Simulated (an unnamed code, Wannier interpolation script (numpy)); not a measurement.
## Strain and the Hall conductivities of LaAg

Aim: follow the Hall conductivities of LaAg as the cell is strained.

Method: PBEsol, plane waves, spinors with spin–orbit coupling; Wannier interpolation on the unnamed code's states.

## Step 1: The starting structure

Symmetry: P4/mmm, No. 123, tetragonal system. Conventional cell: a = 3.808 Å, b = 3.808 Å, c = 3.818 Å, α = 90.00°, β = 90.00°, γ = 90.00°. Nearest to La lie 8 Ag at 3.30 Å. Nearest to Ag lie 8 La at 3.30 Å. Farther neighbours are not listed.

The cell is taken from the Materials Project. The cell comes from a database of computed structures and need not be a phase that has been made.

## Step 2: The state with spin–orbit coupling, the unnamed code

Without spin–orbit coupling the spin Hall conductivity of a non-magnetic crystal vanishes, so the run uses two-component states. It also sets the energy scale for the windows of the Wannier step. A path through the zone is solved too, as a test for the model.

input.yaml

```yaml
crystal:
  lattice:
    - [3.80798897, 0.0, 0.0]
    - [0.0, 3.80798897, 0.0]
    - [0.0, 0.0, 3.81828074]
  atoms:
    - { symbol: La, position: [0.5, 0.5, 0.5] }
    - { symbol: Ag, position: [0.0, 0.0, 0.0] }
kpoints:
  mp_grid: { grid: [6, 6, 6] }
  band_path:
    path:
      - [0.0, 0.0, 0.0]
      - [0.0, 0.5, 0.0]
      - [0.5, 0.5, 0.0]
      - [0.0, 0.0, 0.0]
      - [0.0, 0.0, 0.5]
      - [0.0, 0.5, 0.5]
    npoints: 15
scf:
  occupations: { method: fermi_dirac, width: 0.05 }
  n_extra_bands: 38
  max_iter: 120
hamiltonian:
  xc: pbesol
magnetization:
  noncollinear: true
  spin_orbit: true
output:
  write_bands: true
  eigenvalues: true
checkpoint:
  write: ck
```

Started as:

```console
> dft run input.yaml --threads 2 --pin off --max-ram 5120MiB --backend cpu --events-out ev --progress --plain --runs-dir out
```

Numbers of over 12 decimals in the logs are rounded to 6 here.

The program printed:

```text
scf.n_extra_bands = 38 over 30 filled bands (N_el = 30.0): the run solves 68 bands
Engine: dft, aarch64-unknown-linux-gnu
Pseudopotentials: kind: paw_fr
Pseudopotential: La, paw_fr, valence charge 11, recommended cutoff 420 eV (normal), La.paw#standard-fr
Pseudopotential: Ag, paw_fr, valence charge 19, recommended cutoff 420 eV (normal), Ag.paw#standard-fr
Functional definition: PBEsol
[...]
k-point 0: bands = [... 26 lower, 8.3821, 8.3821, 12.8817, 12.8817, 12.8912, 12.8912, 14.1023, 14.1023, ... 34 higher]
  k-point 1: bands = [... 26 lower, 8.3836, 8.3836, 12.8163, 12.8163, 13.0365, 13.0365, 14.0202, 14.0202, ... 34 higher]
  k-point 2: bands = [... 26 lower, 9.0905, 9.0905, 12.3706, 12.3706, 12.6752, 12.6752, 14.0267, 14.0267, ... 34 higher]
  k-point 39: bands = [... 26 lower, 11.0054, 11.0054, 11.1022, 11.1022, 11.1089, 11.1089, 12.7820, 12.7820, ... 34 higher]
[key lines of the parts left out:]
SCF converged after 10 iterations
Magnetization: |M| = 0.0000 μB,  M = (+0.0000, +0.0000, +0.0000) μB
Free energy (F): -13691.471436 eV
Fermi energy:    12.671925 eV
```

Run time: 29 s. Hardware: 2 threads of Arm Neoverse V2, shared host; peak memory 0.65 GiB.

Read from the output:

```
Fermi energy : 12.67 eV
```

The run, held to time reversal, converged; its Fermi energy lies at 12.67 eV on this program's zero.

## Step 3: Wannier functions

Hall sums need up to millions of k-points, far too many to solve directly. Wannier functions carry the Hamiltonian from a coarse mesh to any point. States in the frozen window are kept exactly on the mesh, and the wide outer window gives the s and p orbitals states to project on.

Trial orbitals: La 6s, La 6p, La 5d, La 4f, Ag 5s, Ag 5p and Ag 4d (50 spinor functions). The windows are counted from the Fermi energy of the run before: outer to 27.2 eV above it, frozen to 3.0 eV.

input.yaml, the sections that differ from step 2:

```yaml
kpoints:
  mp_grid: { grid: [6, 6, 6] }
checkpoint:
  read: ck
output:
  wannier:
    kmesh: [4, 4, 4]
    projections:
      - { species: La, l: s, shell: 6 }
      - { species: La, l: p, shell: 6 }
      - { species: La, l: d, shell: 5 }
      - { species: La, l: f, shell: 4 }
      - { species: Ag, l: s, shell: 5 }
      - { species: Ag, l: p, shell: 5 }
      - { species: Ag, l: d, shell: 4 }
    seedname: w
    disentanglement: { window: [7.29, 39.86], frozen_window: [7.29, 15.67] }
# crystal, scf, hamiltonian, magnetization: as in step 2
```

The program printed:

```text
La: projections on atomic orbitals take those of the free atom [Kr 4d10] 4f0 5s2 5p6 5d1 6s2, of charge +0.00 (hamiltonian.pseudopotentials.projection_atoms); the dataset's partial waves leave at most 8.5e-6 of an orbital's norm unspanned inside its sphere
[...]
k-point 0: bands = [... 26 lower, 8.3821, 8.3821, 12.8817, 12.8817, 12.8912, 12.8912, 14.1023, 14.1023, ... 34 higher]
  k-point 1: bands = [... 26 lower, 8.3836, 8.3836, 12.8163, 12.8163, 13.0365, 13.0365, 14.0202, 14.0202, ... 34 higher]
  k-point 2: bands = [... 26 lower, 9.0905, 9.0905, 12.3706, 12.3706, 12.6752, 12.6752, 14.0267, 14.0267, ... 34 higher]
  k-point 39: bands = [... 26 lower, 11.0054, 11.0054, 11.1022, 11.1022, 11.1089, 11.1089, 12.7820, 12.7820, ... 34 higher]
[key lines of the parts left out:]
SCF converged after 2 iterations
Magnetization: |M| = 0.0000 μB,  M = (+0.0000, +0.0000, +0.0000) μB
Free energy (F): -13691.471436 eV
Fermi energy:    12.671925 eV
```

Run time: 36 s. Hardware: 2 threads; peak memory 0.74 GiB.

The run warns that some states missed the solver's threshold; the test on the path below shows whether that reached the model.

The run wrote the overlaps, projections and energies for the next step.

## Step 4: Interpolation on dense meshes

The spin Berry curvature peaks sharply where spin–orbit coupling splits states near the Fermi energy, so the sum is repeated on finer meshes, and a temperature smooths the occupation step.

A script picks the subspace from the projections, lowers the spread by a short descent, and takes spin and orbital operators from the orthonormalised projections. Pairs of states closer than 0.02 eV are damped in the spin and orbital sums (the key broadening serves the optics alone). Meshes are rounded to multiples of the Wannier mesh, and the results are averaged over the point group, which imposes its zeros and equalities. The tops of the windows are set anew from the energies on the Wannier mesh. The key l_leaves_out drops the listed p shells from the orbital operator. 

berry.in

```
seed = w
model = projections
fermi_energy = 12.67192
temperature = 100
threads = 2
electrons = 14
meshes = 12 12 12  28 28 28  40 40 40
reduce_mesh = true
outer_window = 7.29 39.84
frozen_window = 7.29 15.67
subspace_iterations = 15
spread_steps = 150
start = atomic
l_leaves_out = 2 6  # p shells of the metals
broadening = 0.1
bands_file = bands.tsv
path = 0 0 0  0 0.5 0  0.5 0.5 0  0 0 0  0 0 0.5  0 0.5 0.5
check_window = 1.5
```

Started as:

```console
> python berry.py berry.in
```

The program printed:

```text
Wannier interpolation of Berry-phase quantities

 bands 98, functions 50, k-points 64 (4 4 4), neighbours 6
 states in the outer window: 74 to 80; frozen: 30 to 36
 subspace: Omega_I = 49.7251 A^2 after 15 iterations; least singular value of the projections 5.32e-02; spread descent 150 steps; share on the trial orbitals 0.9919
 total spread 63.1568 A^2
   n      centre (A)                     spread (A^2)
   1    1.8358    2.9282    1.9356     2.0228
   2    1.9713    0.8768    1.9207     2.0256
   3    1.7644    2.0557    0.9170     1.9520
   4    1.8565    1.7759    0.8700     2.0266
   5    2.9208    2.0450    1.9602     1.9621
   6    0.9050    1.7424    1.9173     1.9636
[...]
sums are averaged over 32 operations of the point group (16 with time reversal)
 Fermi level of the model for 14 electrons at 100 K: 12.7245 eV (+53 meV from the typed one)

 bands on the path within 1.5 eV of the Fermi level: miss against the run's own, r.m.s. 7.6 meV, largest 36 meV (1564 levels)
 model ready after 30 s

 anomalous Hall conductivity at the Fermi level (S/cm)
   mesh            T = 0: yz          zx          xy    |  T: yz          zx          xy       seconds   points summed
   12   12   12          0.0         0.0         0.0  |         0.0         0.0         0.0       4.9      1728
   28   28   28          0.0         0.0         0.0  |         0.0         0.0         0.0       6.7      2560
   40   40   40          0.0         0.0         0.0  |         0.0         0.0         0.0      20.9      8064
 mesh 12 12 12: spin Hall z:xy x:yz y:zx     422.4     355.9     297.9; orbital    2786.9    2350.6    2016.0; Nernst   0.000   0.000   0.000
 mesh 28 28 28: spin Hall z:xy x:yz y:zx     299.9     302.6     304.4; orbital    2380.9    2349.8    2296.7; Nernst   0.000   0.000   0.000
 mesh 40 40 40: spin Hall z:xy x:yz y:zx     313.3     288.2     304.3; orbital    2379.5    2352.7    2343.0; Nernst   0.000   0.000   0.000
 largest part removed by the averaging on the shifted mesh 12 12 12 (noise of model and mesh): ahc 192, shc 73, ohc 515

 at the Fermi level, T = 100 K: states below 14.006, density of states 1.995 /eV a cell
[...]
plasma energies xx yy zz (eV):    4.972    4.972    5.001
[...]
spin Hall conductivity ((hbar/e) S/cm); rows current, columns field
   x         0.0        0.0        0.0
             0.0        0.0      288.2
             0.0     -304.3        0.0
   y         0.0        0.0     -288.2
             0.0        0.0        0.0
           304.3        0.0        0.0
   z         0.0      313.3        0.0
          -313.3        0.0        0.0
             0.0        0.0        0.0
 orbital (atom-centred) Hall conductivity ((hbar/e) S/cm); rows current, columns field
   x         0.0        0.0        0.0
             0.0        0.0     2352.7
             0.0    -2343.0        0.0
   y         0.0        0.0    -2352.7
             0.0        0.0        0.0
          2343.0        0.0        0.0
   z         0.0     2379.5        0.0
         -2379.5        0.0        0.0
             0.0        0.0        0.0
[...]
done after 63 s
```

It took 63 s on 2 threads; peak memory 0.47 GiB; 99 s of CPU time.

Counting electrons on the dense mesh moves the Fermi energy by +53 meV from the typed one; the mesh and smearing of the self-consistent run and the miss of the model all enter. All sums of the script use the moved value.

The model follows the run's bands within 1.5 eV of the Fermi energy to 7.6 meV r.m.s. and 36 meV at worst, inside the 50 and 400 meV that were set as limits.

On the meshes from coarse to fine the spin Hall component z:xy at 100 K reads 422, 300 and 313 (hbar/e) S/cm. The last step changes it by about 4 %.

T = 100 K, mesh [40, 40, 40]. Table of spin Hall conductivity by shift of the Fermi energy, zero at the neutral filling; values in (hbar/e) S/cm:

| shift of the Fermi energy (eV) | z:xy | x:yz | y:zx |
| --- | --- | --- | --- |
| -1.50 | 36.9 | 34.8 | 33.6 |
| -1.35 | -7.6 | -16.9 | -19.7 |
| -1.20 | 3.1 | -22.6 | -12.9 |
| -1.05 | 13.7 | -3.6 | 1.2 |
| -0.95 | -36.7 | -72.2 | -57.1 |
| -0.80 | 5.4 | -10.7 | -10.9 |
| -0.65 | 143 | 142 | 146 |
| -0.50 | 189 | 184 | 205 |
| -0.35 | 219 | 225 | 235 |
| -0.20 | 258 | 256 | 269 |
| -0.05 | 380 | 341 | 362 |
| 0.00 | 313 | 288 | 304 |
| 0.05 | 369 | 357 | 359 |
| 0.20 | 394 | 365 | 380 |
| 0.35 | 383 | 378 | 372 |
| 0.50 | 282 | 259 | 274 |
| 0.65 | -17.8 | -57.7 | -37.2 |
| 0.80 | -146 | -131 | -135 |
| 0.95 | -53.9 | -68.3 | -66.2 |
| 1.05 | 208 | 189 | 197 |
| 1.20 | 354 | 429 | 425 |
| 1.35 | -39.7 | -20.2 | -55.7 |
| 1.50 | -1095 | -984 | -983 |

## Step 5: SCF on spinors, the unnamed code

The cell is changed (volume strain -0.060, counted from the unstrained cell), and the chain is run anew.

The cell differs from the one that the last finished run ended in (a 3.808 → 3.730 Å, b 3.808 → 3.730 Å, c 3.818 → 3.740 Å).

input.yaml, the sections that differ from step 3:

```yaml
crystal:
  lattice:
    - [3.7302531, 0.0, 0.0]
    - [0.0, 3.7302531, 0.0]
    - [0.0, 0.0, 3.74033477]
  atoms:
    - { symbol: La, position: [0.5, 0.5, 0.5] }
    - { symbol: Ag, position: [0.0, 0.0, 0.0] }
kpoints:
  mp_grid: { grid: [6, 6, 6] }
  band_path:
    path:
      - [0.0, 0.0, 0.0]
      - [0.0, 0.5, 0.0]
      - [0.5, 0.5, 0.0]
      - [0.0, 0.0, 0.0]
      - [0.0, 0.0, 0.5]
      - [0.0, 0.5, 0.5]
    npoints: 15
output:
  write_bands: true
  eigenvalues: true
checkpoint:
  write: ck
# scf, hamiltonian, magnetization: as in step 3
```

Started as:

```console
> dft run input.yaml --threads 2 --pin off --max-ram 5120MiB --backend cpu --events-out ev --progress --plain --runs-dir out
```

The program printed:

```text
[...]
Crystal: 2 atoms, lattice volume = 52.046 Å³
Basis set: ecut = 420 eV, 1021 PW (Γ)
Bands: 68, of which v1, the nominal top of the filled ones, is band 30 counted from 1 (29 counted from 0)
Symmetry: 16 space group operations + 16 with time reversal
[...]
k-points: 40 of 216
Projection manifold: j_resolved (fully-relativistic pseudo-atomic orbitals)
[...]
k-point 0: bands = [... 26 lower, 9.1984, 9.1984, 13.8773, 13.8773, 13.8876, 13.8876, 15.2545, 15.2545, ... 34 higher]
  k-point 1: bands = [... 26 lower, 9.2024, 9.2024, 13.7923, 13.7923, 14.0671, 14.0671, 15.1554, 15.1554, ... 34 higher]
  k-point 2: bands = [... 26 lower, 10.0127, 10.0127, 13.4318, 13.4318, 13.6097, 13.6097, 15.1446, 15.1446, ... 34 higher]
  k-point 39: bands = [... 26 lower, 11.8056, 11.8056, 11.9161, 11.9161, 11.9230, 11.9230, 13.7942, 13.7942, ... 34 higher]
[key lines of the parts left out:]
SCF converged after 9 iterations
Magnetization: |M| = 0.0000 μB,  M = (+0.0000, +0.0000, +0.0000) μB
Free energy (F): -13691.481224 eV
Fermi energy:    13.653817 eV
```

Elapsed: 27 s, on 2 threads; peak memory 0.64 GiB.

This step gave:

```yaml
fermi_energy: 13.65 eV
```

The run, held to time reversal, converged; its Fermi energy lies at 13.65 eV on this program's zero.

## Step 6: Wannier functions

The Wannier step is made anew for this run.

Trial orbitals: La 6s, La 6p, La 5d, La 4f, Ag 5s, Ag 5p and Ag 4d (50 spinor functions). The windows are counted from the Fermi energy of the run before: outer to 28.3 eV above it, frozen to 3.0 eV.

input.yaml, the sections that differ from step 5:

```yaml
kpoints:
  mp_grid: { grid: [6, 6, 6] }
checkpoint:
  read: ck
output:
  wannier:
    kmesh: [4, 4, 4]
    projections:
      - { species: La, l: s, shell: 6 }
      - { species: La, l: p, shell: 6 }
      - { species: La, l: d, shell: 5 }
      - { species: La, l: f, shell: 4 }
      - { species: Ag, l: s, shell: 5 }
      - { species: Ag, l: p, shell: 5 }
      - { species: Ag, l: d, shell: 4 }
    seedname: w
    disentanglement: { window: [8.03, 41.98], frozen_window: [8.03, 16.65] }
# crystal, scf, hamiltonian, magnetization: as in step 5
```

The program printed:

```text
[...]
Crystal: 2 atoms, lattice volume = 52.046 Å³
Basis set: ecut = 420 eV, 1021 PW (Γ)
Bands: 68, of which v1, the nominal top of the filled ones, is band 30 counted from 1 (29 counted from 0)
Symmetry: 16 space group operations + 16 with time reversal
[...]
k-points: 40 of 216
Projection manifold: j_resolved (fully-relativistic pseudo-atomic orbitals)
[...]
k-point 0: bands = [... 26 lower, 9.1984, 9.1984, 13.8773, 13.8773, 13.8876, 13.8876, 15.2544, 15.2544, ... 34 higher]
  k-point 1: bands = [... 26 lower, 9.2024, 9.2024, 13.7923, 13.7923, 14.0671, 14.0671, 15.1554, 15.1554, ... 34 higher]
  k-point 2: bands = [... 26 lower, 10.0127, 10.0127, 13.4318, 13.4318, 13.6097, 13.6097, 15.1446, 15.1446, ... 34 higher]
  k-point 39: bands = [... 26 lower, 11.8056, 11.8056, 11.9161, 11.9161, 11.9230, 11.9230, 13.7942, 13.7942, ... 34 higher]
[key lines of the parts left out:]
SCF converged after 2 iterations
Magnetization: |M| = 0.0000 μB,  M = (+0.0000, +0.0000, +0.0000) μB
Free energy (F): -13691.481224 eV
Fermi energy:    13.653815 eV
```

Run time: 35 s. Hardware: 2 threads; peak memory 0.73 GiB.

The run warns that some states missed the solver's threshold; the test on the path below shows whether that reached the model.

The run wrote the overlaps, projections and energies for the next step.

## Step 7: Sums over the zone

The script again builds its own model from the overlaps and sums it.

berry.in

```
seed = w
model = projections
fermi_energy = 13.65382
temperature = 100
threads = 2
electrons = 14
meshes = 12 12 12  24 24 24  32 32 32
reduce_mesh = true
outer_window = 8.03 41.19
frozen_window = 8.03 16.65
subspace_iterations = 15
spread_steps = 150
start = atomic
broadening = 0.1
bands_file = bands.tsv
path = 0 0 0  0 0.5 0  0.5 0.5 0  0 0 0  0 0 0.5  0 0.5 0.5
check_window = 1.5
```

Started as:

```console
> python berry.py berry.in
```

The program printed:

```text
Wannier interpolation of Berry-phase quantities

 bands 96, functions 50, k-points 64 (4 4 4), neighbours 6
 states in the outer window: 72 to 78; frozen: 30 to 36
 subspace: Omega_I = 49.8988 A^2 after 15 iterations; least singular value of the projections 4.71e-02; spread descent 150 steps; share on the trial orbitals 0.9921
 total spread 63.4239 A^2
   n      centre (A)                     spread (A^2)
   1    2.8980    1.8919    1.8375     2.0876
   2    2.8990    1.8836    1.9008     2.0874
   3    1.9599    1.9346    2.9108     2.0592
   4    1.9695    1.9411    0.8342     2.0574
   5    0.8228    1.9021    1.8088     2.0419
   6    0.8175    1.8927    1.9185     2.0419
[...]
sums are averaged over 32 operations of the point group (16 with time reversal)
 Fermi level of the model for 14 electrons at 100 K: 13.7098 eV (+56 meV from the typed one)

 bands on the path within 1.5 eV of the Fermi level: miss against the run's own, r.m.s. 9.9 meV, largest 43 meV (901 levels)
 model ready after 30 s

 anomalous Hall conductivity at the Fermi level (S/cm)
   mesh            T = 0: yz          zx          xy    |  T: yz          zx          xy       seconds   points summed
   12   12   12          0.0         0.0         0.0  |         0.0         0.0         0.0       4.9      1728
   24   24   24          0.0         0.0         0.0  |         0.0         0.0         0.0       6.8      2560
   32   32   32          0.0         0.0         0.0  |         0.0         0.0         0.0      12.9      4800
 mesh 12 12 12: spin Hall z:xy x:yz y:zx     365.5     373.6     307.5; orbital    2469.9    2427.0    2464.4; Nernst   0.000   0.000   0.000
 mesh 24 24 24: spin Hall z:xy x:yz y:zx     606.3     633.1     612.2; orbital    2548.5    2583.2    2601.9; Nernst   0.000   0.000   0.000
 mesh 32 32 32: spin Hall z:xy x:yz y:zx     321.8     321.6     311.3; orbital    2419.1    2428.9    2450.8; Nernst   0.000   0.000   0.000
 largest part removed by the averaging on the shifted mesh 12 12 12 (noise of model and mesh): ahc 14, shc 78, ohc 218

 at the Fermi level, T = 100 K: states below 14.009, density of states 1.928 /eV a cell
[...]
plasma energies xx yy zz (eV):    5.063    5.063    5.119
[...]
spin Hall conductivity ((hbar/e) S/cm); rows current, columns field
   x         0.0        0.0        0.0
             0.0        0.0      321.6
             0.0     -311.3        0.0
   y         0.0        0.0     -321.6
             0.0        0.0        0.0
           311.3        0.0        0.0
   z         0.0      321.8        0.0
          -321.8        0.0        0.0
             0.0        0.0        0.0
 orbital (atom-centred) Hall conductivity ((hbar/e) S/cm); rows current, columns field
   x         0.0        0.0        0.0
             0.0        0.0     2428.9
             0.0    -2450.8        0.0
   y         0.0        0.0    -2428.9
             0.0        0.0        0.0
          2450.8        0.0        0.0
   z         0.0     2419.1        0.0
         -2419.1        0.0        0.0
             0.0        0.0        0.0
[...]
done after 55 s
```

Elapsed: 55 s, on 2 threads; peak memory 0.47 GiB.

Counting electrons on the dense mesh moves the Fermi energy by +56 meV from the typed one; the mesh and smearing of the self-consistent run and the miss of the model all enter. All sums of the script use the moved value.

The model follows the run's bands within 1.5 eV of the Fermi energy to 9.9 meV r.m.s. and 43 meV at worst, inside the 50 and 400 meV that were set as limits.

On the meshes from coarse to fine the spin Hall component z:xy at 100 K reads 366, 606 and 322 (hbar/e) S/cm. The last step changes it by about 88 %, so the sum is not converged.

(Continued in part 2 of 2.)

[Logs and program files are shortened in this print: banners, set-up blocks, solver, clock and traceback lines can be left out without a mark of their own.]

[Logs are printed without paths, hosts, clocks, repeated set-up lines and the standing remarks that a program may print on its own settings, such as how far it seeks lower states.]

[Hosts, paths, dates, database ids (printed as entryN), source tags and the programs' standing remarks are cut or masked in the printed files.]

[Where a cell is said to come from a database of computed structures, the database is the Materials Project.]

[Lattice constants of own cells that a recipe calls measured were typed without a cited source.]
